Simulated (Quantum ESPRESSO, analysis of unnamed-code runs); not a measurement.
Entries from a set of simulations; values are calculated unless marked as measured.

### AlN (P6_3mc):B_Al (0), modes by finite differences (Quantum ESPRESSO)

The cell holds 48 atoms: 23 Al, 24 N and 1 B. Its edges and angles: a = 6.265 Å, b = 9.397 Å, c = 10.048 Å, α = 90.0°, β = 90.0°, γ = 120.0°. It derives from AlN. Nearest the centre at fractional (0.667, 0.556, 0.500): B34 at 0.04 Å, N43 at 1.68 Å, N40 at 1.69 Å, N35 at 1.69 Å, N11 at 1.70 Å, Al37 at 3.02 Å, Al45 at 3.02 Å, Al13 at 3.02 Å.

```yaml
method: Quantum ESPRESSO plane-wave DFT, PBE, GBRV 1.5 PBE potentials; relaxation of all atoms of a defect supercell at fixed charge in a uniform background (and 2 further levels or steps)
program: Quantum ESPRESSO 7.5 and analysis of the unnamed code runs 0.2.0
settings_of_one_run: cutoff 612.256 eV, 104 bands, valence Al: 3.0, B: 3.0, N: 5.0 e, potential kinds Al: us, B: us, N: us
cost: 31 runs, 8.3 min in all on 4 MPI ranks of Arm Neoverse V1, shared host (the runs of this entry)
notes: The program’s warnings: negative rho. Limits: harmonic modes at zero temperature, one cell at the zone centre, and PBE’s own bond lengths, which move frequencies by a few per cent; hydrogen in a bridge or a short hydrogen bond is strongly anharmonic, and modes on the outer displaced atoms depend on the cut.
atoms_displaced: 5
highest_modes: 733, 726, 716, 657 cm⁻¹
highest_mode_lies_on: B34, share 0.57
```

The highest mode lies at 733 cm⁻¹, with a share of 0.57 on B34. In the relaxed cell the nearest neighbours of B34 are N40 at 1.65 Å, N43 at 1.68 Å and N11 at 1.71 Å.

[Logs are printed without paths, hosts, clocks, repeated set-up lines and the standing remarks that a program may print on its own settings, such as how far it seeks lower states.]

[Hosts, paths, dates, database ids (printed as entryN), source tags and the programs' standing remarks are cut or masked in the printed files.]
